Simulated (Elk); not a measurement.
# Does VAu4 carry moments in Elk?, part 2 of 2

Wanted: the moments of VAu4 and the energy gained by spin polarisation.

Elk 11.2.3 (patched build); PBEsol; all-electron APW+lo, Dirac cores, scalar-relativistic bands.

So far. Step 2 (Start 1: ferro +): After 22 cycles the largest moment stands at 1.78 μB.

### 3. Start 2: no spin polarisation

This run holds no moments, which gives a state to set the others against.

elk.in

```
tasks
  0

xctype
  22

rgkmax
  7.0

nempty
  8

swidth
  0.003

epsengy
  1e-05

maxscl
  100

lmaxi
  2

sppath
  './'

avec
  -6.13315371076 6.13315371076 3.80785109125
  6.13315371076 -6.13315371076 3.80785109125
  6.13315371076 6.13315371076 -3.80785109125

atoms
  2
  'V.in'
  1
  0.0000000000 0.0000000000 0.0000000000   0.000000 0.000000 0.000000
  'Au.in'
  4
  0.6034164200 0.2047435500 0.8081599700   0.000000 0.000000 0.000000
  0.3965835800 0.7952564500 0.1918400300   0.000000 0.000000 0.000000
  0.2047435500 0.3965835800 0.6013271300   0.000000 0.000000 0.000000
  0.7952564500 0.6034164200 0.3986728700   0.000000 0.000000 0.000000

ngridk
  8 8 8
```

Launch:

```
$ OMP_NUM_THREADS=4 elk
```

Numbers of over 12 decimals in the logs are rounded to 6 here.

The program printed:

```text
Warning(gndstate): core states of species 2 leak from the muffin-tin :   0.2175617934E-03

--- INFO.OUT ---
┌─────────────────────────┐
│ Elk code version 11.2.3 │
└─────────────────────────┘

All units are atomic (Hartree, Bohr, etc.)

┌─────────────────────────────────────────────────┐
│ Ground-state run starting from atomic densities │
└─────────────────────────────────────────────────┘

Lattice vectors :
  -6.133153711       6.133153711       3.807851091
   6.133153711      -6.133153711       3.807851091
   6.133153711       6.133153711      -3.807851091

Species : 1 (V)
 parameters loaded from : V.in
 name : vanadium
 nuclear charge    :   -23.00000000
 electronic charge :    23.00000000
 atomic mass :    92860.67382
 muffin-tin radius :    2.400000000
 number of radial points in muffin-tin :    993
 inner part over the whole radius :   0.9920165687E-02
 number on inner part of muffin-tin    :    699
 approximate nuclear radius :   0.6897515165E-04
 number of mesh points to nuclear radius :    327
 atomic positions (lattice), magnetic fields (Cartesian) :
  1 :   0.00000000  0.00000000  0.00000000    0.00000000  0.00000000  0.00000000

Species : 2 (Au)
 parameters loaded from : Au.in
 name : gold
 nuclear charge    :   -79.00000000
 electronic charge :    79.00000000
 atomic mass :    359048.0562
 muffin-tin radius :    2.651947224
 number of radial points in muffin-tin :   1393
 inner part over the whole radius :   0.9965142308E-02
 number on inner part of muffin-tin    :    999
 approximate nuclear radius :   0.1033733540E-03
 number of mesh points to nuclear radius :    525
 atomic positions (lattice), magnetic fields (Cartesian) :
  1 :  -0.39658358  0.20474355 -0.19184003    0.00000000  0.00000000  0.00000000
  2 :   0.39658358 -0.20474355  0.19184003    0.00000000  0.00000000  0.00000000
  3 :   0.20474355  0.39658358 -0.39867287    0.00000000  0.00000000  0.00000000
  4 :  -0.20474355 -0.39658358  0.39867287    0.00000000  0.00000000  0.00000000

Total number of atoms per unit cell :    5
Total muffin-tin volume :    370.4009500
 ratio of muffin-tin to unit cell volume :   0.6464939208

Spin treatment :
 spin-unpolarised

Number of Bravais lattice symmetries :   16
Number of crystal symmetries         :    8
Crystal has inversion symmetry
Real symmetric eigensolver will be used

k-point grid :      8     8     8
k-point offset :    0.000000000       0.000000000       0.000000000
k-point set is reduced with full crystal symmetry group
Total number of k-points :       78

Muffin-tin radius times maximum |G+k| :    7.000000000
 using average radius
Maximum |G+k| for APW functions       :    2.690695573
Maximum (1/2)|G+k|²                   :    3.619921334
Maximum |G| for potential and density :    12.00000000
Constant for pseudocharge density :    8
 order of it for each species :   15  15
 order of it for pair densities of each species (exact exchange by exxq0 0: 15) :    8  10
Radial integration step length :    1

G-vector grid sizes :     40    40    40
Number of G-vectors :    16723

Maximum angular momentum used for
 APW functions            :    8
 outer part of muffin-tin :    6
 inner part of muffin-tin :    2

Number of empty states         :     40
Total number of valence states :    109
Total number of core states    :    202

Third-order local-orbitals added for an l without core states : T
Total number of local-orbitals :    170

Exchange-correlation functional :     22     0     0
 PBEsol, Phys. Rev. Lett. 100, 136406 (2008)
 gradient requirement :    1
 generalised gradient approximation (GGA)

Smearing type :    3
 Fermi-Dirac
Smearing width :   0.3000000000E-02
Effective electronic temperature (K) :    947.3250744

Mixing type :    3
 Broyden mixing, J. Phys. A: Math. Gen. 17, L317 (1984)

Kohn-Sham potential initialised from atomic data

┌──────────────────────────────┐
│ Self-consistent loop started │
└──────────────────────────────┘

┌─────────────────┐
│ Loop number : 1 │
└─────────────────┘

Energies :
 Fermi                       :     0.155089
 sum of occupied eigenvalues :     -47431.085830415
 electron kinetic            :      88435.167710377
 core electron kinetic       :      84852.435983642
 Coulomb                     :     -164070.47856362
 Coulomb potential           :     -133998.55933923
 nuclear-nuclear             :     -7198.2454258253
 electron-nuclear            :     -179925.59756808
 Hartree                     :      23053.364430287
 Madelung                    :     -97071.198894002
 xc potential                :     -1867.6942015594
 exchange                    :     -1460.2410229599
 correlation                 :     -22.936237935187
 electron entropic           :    -0.63168095620244E-02
 total energy                :     -77118.494430946

Density of states at Fermi energy :    220.0660135
 (states/Hartree/unit cell)

Estimated indirect band gap :   0.2514602443E-03
 from k-point 20 to k-point 9
Estimated direct band gap   :   0.1964049340E-02
 at k-point 20

Charges :
 core                        :    202.0000000
 valence                     :    137.0000000
 interstitial                :    6.688534738
 muffin-tins (core leakage)
  species : 1 (V)
   atom 1                    :    22.84914599     ( -0.2221806117E-06)
  species : 2 (Au)
   atom 1                    :    77.36557982     (  0.2427349593E-03)
   atom 2                    :    77.36557982     (  0.2427349593E-03)
   atom 3                    :    77.36557982     (  0.2427349593E-03)
   atom 4                    :    77.36557982     (  0.2427349593E-03)
 total in muffin-tins        :    332.3114653
 total calculated charge     :    338.9970739
 total charge                :    339.0000000
 error                       :   0.2926121266E-02

[... earlier loops left out ...]

┌──────────────────┐
│ Loop number : 20 │
└──────────────────┘

Energies :
 Fermi                       :     0.315455
 sum of occupied eigenvalues :     -47408.607540379
 electron kinetic            :      88476.283429250
 core electron kinetic       :      84856.322663543
 Coulomb                     :     -164110.03477630
 Coulomb potential           :     -133928.87447325
 nuclear-nuclear             :     -7198.2454258253
 electron-nuclear            :     -180076.24976205
 Hartree                     :      23164.460411574
 Madelung                    :     -97145.597539673
 xc potential                :     -1956.0164963823
 exchange                    :     -1462.1921730235
 correlation                 :     -22.956030032518
 electron entropic           :    -0.58540437836675E-02
 total energy                :     -77118.905404147

Density of states at Fermi energy :    207.6824014
 (states/Hartree/unit cell)

Estimated indirect band gap :   0.3211036622E-03
 from k-point 23 to k-point 26
Estimated direct band gap   :   0.2304788640E-02
 at k-point 7

Charges :
 core                        :    202.0000000
 valence                     :    137.0000000
 interstitial                :    5.952328096
 muffin-tins (core leakage)
  species : 1 (V)
   atom 1                    :    21.32473730     ( -0.2221822832E-06)
  species : 2 (Au)
   atom 1                    :    77.93073365     (  0.2175617934E-03)
   atom 2                    :    77.93073365     (  0.2175617934E-03)
   atom 3                    :    77.93073365     (  0.2175617934E-03)
   atom 4                    :    77.93073365     (  0.2175617934E-03)
 total in muffin-tins        :    333.0476719
 total calculated charge     :    338.9970856
 total charge                :    339.0000000
 error                       :   0.2914398261E-02

┌──────────────────────────────┐
│ Self-consistent loop stopped │
└──────────────────────────────┘

Warning : core states of species 2 leak from the muffin-tin :   0.2175617934E-03

Wrote STATE.OUT
```

The job ended after 1.7 min (4 threads of Arm Neoverse V1, shared host; peak memory 0.3 GiB; 6.5 min of CPU time).

Read from the output:

| Item | Value |
| --- | --- |
| density of states at the Fermi level | 7.632 states/eV/cell |
| final state | non-magnetic (no spin polarisation) |

It lies 250 meV a seeded atom over the first start.

### 4. Another try

An input with a fault is tried, to see how the program answers.

elk.in

```
tasks
  0

xctype
  22

rgkmax
  high

nempty
  8

swidth
  0.003

reducebf
  0.5

epsengy
  1e-05

maxscl
  100

lmaxi
  2

spinpol
  .true.

sppath
  './'

avec
  -6.13315371076 6.13315371076 3.80785109125
  6.13315371076 -6.13315371076 3.80785109125
  6.13315371076 6.13315371076 -3.80785109125

atoms
  2
  'V.in'
  1
  0.0000000000 0.0000000000 0.0000000000   0.000000 0.000000 -0.045000
  'Au.in'
  4
  0.6034164200 0.2047435500 0.8081599700   0.000000 0.000000 0.000000
  0.3965835800 0.7952564500 0.1918400300   0.000000 0.000000 0.000000
  0.2047435500 0.3965835800 0.6013271300   0.000000 0.000000 0.000000
  0.7952564500 0.6034164200 0.3986728700   0.000000 0.000000 0.000000

ngridk
  8 8 8
```

Launch:

```
$ OMP_NUM_THREADS=4 elk
```

The program printed:

```text
┌─────────────────────────────────┐
│ Elk code version 11.2.3 started │
└─────────────────────────────────┘

Error(readinput): error reading from elk.in
Problem occurred in 'rgkmax' block
Check input convention in manual
```

It took 0.01 s on 4 threads; peak memory 0.05 GiB.

The program refused the input before any cycle.

The program's message: “Error(readinput): error reading from elk.in”

The fault put into the input: a word for a number.

The value must be typed in digits.

### 5. Energies of the orders

These are free energies at a smearing of 0.0816 eV, so its entropy term is in the differences. They are divided by the number of seeded atoms, so that cells of unlike size compare.

Orders:

```csv
start,final state,typed order kept,energy over the lowest (meV a seeded atom),largest sphere moment (μB),net moment (μB a primitive cell),DOS at the Fermi level (states/eV a primitive cell),mesh matched,CPU time (s)
ferro +,ferromagnetic,yes,0,1.779,1.916,4.694,yes,3752
no spin polarisation,non-magnetic,-,250,0,0,7.632,yes,387.3
```

### 6. What came out

```json
{"lower run": "with moments", "largest site moment": "1.78 μB", "energy gained by spin polarisation": "250 meV a seeded atom"}
```

What this shows: The crystal holds moments, up to 1.78 μB, and gains 250 meV a seeded atom by them. No antiferromagnetic order was tried, so the session says nothing on how the moments order.

[Logs and program files are shortened in this print: banners, set-up blocks, solver, clock and traceback lines can be left out without a mark of their own.]

[Logs are printed without paths, hosts, clocks, repeated set-up lines and the standing remarks that a program may print on its own settings, such as how far it seeks lower states.]

[Hosts, paths, dates, database ids (printed as entryN), source tags and the programs' standing remarks are cut or masked in the printed files.]

[Where a cell is said to come from a database of computed structures, the database is the Materials Project.]
